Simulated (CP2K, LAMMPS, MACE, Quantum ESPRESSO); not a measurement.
# How stiff is glassy 96GeO2-4K2O (mol %) (81 atoms)? Programs compared

Aim: pressure against volume for glassy 96GeO2-4K2O (mol %) (81 atoms), with plane waves as the reference.

The results are calculated values.

### Step 1. The cell

The cell holds 81 atoms (26 Ge, 2 K and 53 O), with edges of 10.90, 10.90 and 10.90 Å. Recipe: 81 atoms (26 Ge, 2 K, 53 O) placed at random at 3.63 g/cm³, melted at 4000 K for 10 ps at fixed volume with the Morse and Coulomb pair potential with partial charges (Pedone, Malavasi, Menziani, Cormack and Segre, J. Phys. Chem. B 110, 11780 (2006)). Quenched from 4000 K to 300 K at 20 K/ps and fixed volume, held 10 ps at zero pressure. Then the atoms were relaxed with MACE MPA-0 medium in the fixed cell. Then the atoms were relaxed with CP2K double zeta, PBE.

### Step 2. The reference input

Quantum ESPRESSO 7.5: Kohn-Sham DFT, PBE, SSSP efficiency 1.3.0 pseudopotentials, plane waves. Its input, pw.in, for the unchanged cell:

```
&control
  calculation = 'scf'
  pseudo_dir = './pseudo'
  outdir = './tmp'
  disk_io = 'none'
  tprnfor = .true.
  tstress = .true.
/
&system
  ibrav = 0
  nat = 81
  ntyp = 3
  ecutwfc = 60
  ecutrho = 480
  nosym = .true.
  occupations = 'smearing'
  smearing = 'fd'
  degauss = 0.003675
/
&electrons
  conv_thr = 4.0e-07
  electron_maxstep = 100
  mixing_beta = 0.4
  mixing_mode = 'plain'
  diagonalization = 'david'
/
ATOMIC_SPECIES
Ge 72.630 Ge.upf
K 39.098 K.upf
O 15.999 O.upf
CELL_PARAMETERS angstrom
10.89918 0.00000 0.00000
0.00000 10.89918 0.00000
0.00000 0.00000 10.89918
ATOMIC_POSITIONS crystal
Ge 0.17521 0.03608 0.16493
Ge 0.51507 0.32711 0.69910
Ge 0.67923 0.59509 0.85822
Ge 0.08686 0.83979 0.95682
[... 75 atom lines left out ...]
O 0.65972 0.18041 0.03052
O 0.35753 0.61786 0.33281
K_POINTS gamma
```

```console
$ OMP_NUM_THREADS=1 mpirun -np 4 pw.x -in pw.in > output.txt
```

Run time: 3 min. Hardware: 4 MPI ranks of AMD EPYC 9B14 (Zen 4), shared host; peak memory 4.3 GiB.

It converged with an r.m.s. force component of 0.077 eV/Å and a pressure of -3.3 GPa.

### Step 3. Levels of theory

Every level solves the same cells as single points. CPU time is summed over a level's finished runs, on a host shared with the other runs, so it is rough; the force column is the median over cells of the r.m.s. difference of force components from the reference.

| level | basis or training data | k-points | runs finished | CPU time | peak memory (GiB) | force difference (meV/Å) |
| --- | --- | --- | --- | --- | --- | --- |
| QE, PBE | plane waves, SSSP efficiency, 60/480 Ry | Γ | 5 of 5 | 58 min | 4.6 | reference |
| MACE MPA-0 medium | trained on PBE(+U) plane-wave data | - | 5 of 5 | - | - | 49 |

The reference's own r.m.s. force component runs from 71 to 80 meV/Å over these cells.

### Step 4. Pressure against volume

The cell is scaled evenly, and at each volume CP2K double zeta, PBE relaxes the atoms again before the single points. The unchanged volume is 15.984 Å³ an atom. Pressures in GPa:

```
            level   -6 %   -3 %      0   +3 %   +6 %
          QE, PBE  -0.68  -2.11  -3.27  -4.33  -5.28
MACE MPA-0 medium  -0.50  -1.91  -3.03  -4.04  -4.91
```

Energy less that of the unchanged cell at the same level, in meV an atom:

```
            level   -6 %   -3 %  +3 %   +6 %
          QE, PBE  -6.96  -5.38  8.31  20.03
MACE MPA-0 medium  -5.98  -4.77  7.78  18.44
```

### Step 5. Moduli

From the three volumes nearest the unchanged one: B from the slope of pressure against ln V and from the curvature of the energy, the pressure that the slope of the energy implies, and the volume change at which the printed pressure crosses zero (a dash if it doesn't within the range).

```
            level  B from pressures (GPa)  B from energies (GPa)  printed pressure (GPa)  pressure from energies (GPa)  zero pressure at (%)
          QE, PBE                    36.9                   32.7                   -3.27                         -2.29                     -
MACE MPA-0 medium                    35.5                   33.5                   -3.03                         -2.10                     -
```

As a check by hand on the reference: from -3 to +3 % the pressure falls by 2.22 GPa while ln V grows by 0.0600, a ratio of 36.9 GPa.

Gap between the highest filled and the lowest empty level on the runs' k-points, in eV:

```
  level  -6 %  -3 %     0  +3 %  +6 %
QE, PBE  2.42  2.31  2.22  2.08  1.93
```

### Step 6. Findings

The plane-wave reference (PBE) gives a bulk modulus of 36.9 GPa from its pressures, at a volume where its pressure is -3.27 GPa, and the pressure stays negative over the whole range. Learned potentials: MACE MPA-0 medium 35.5 GPa (-4 %); its pressure lies +0.24 GPa from the reference's. Moduli from the energies run from 33 to 33 GPa and part from those from pressures by as much as -12 % (QE, PBE); they rest on small differences of energy, and for levels other than CP2K double zeta, PBE they hold the work of leftover forces.

The reference's gap falls as the cell grows, from 2.42 eV at -6 % to 1.93 eV at +6 %.

Caveats: The atoms follow CP2K double zeta, PBE, not each level's own minimum, so these moduli only approach relaxed ones and hang on that choice. Three points at finite strain give rough moduli, at the given volume rather than at zero pressure. Pressures at a fixed plane-wave cutoff or in a small atom-centred basis hold some basis error. The quench rate of 20 K/ps is many orders above laboratory rates, so the cell is likely richer in defects and strain than a real sample. The reference samples only Γ, in a cell whose shortest periodic width is 11 Å. The reference isn't exact: its cutoffs and mesh weren't converged further here. Spin–orbit coupling is left out. Where levels are smeared, the DFT runs use Fermi–Dirac occupations at 580 K (0.05 eV), and energies are free energies.

[Logs are printed without paths, hosts, clocks, repeated set-up lines and the standing remarks that a program may print on its own settings, such as how far it seeks lower states.]

[Hosts, paths, dates, database ids (printed as entryN), source tags and the programs' standing remarks are cut or masked in the printed files.]
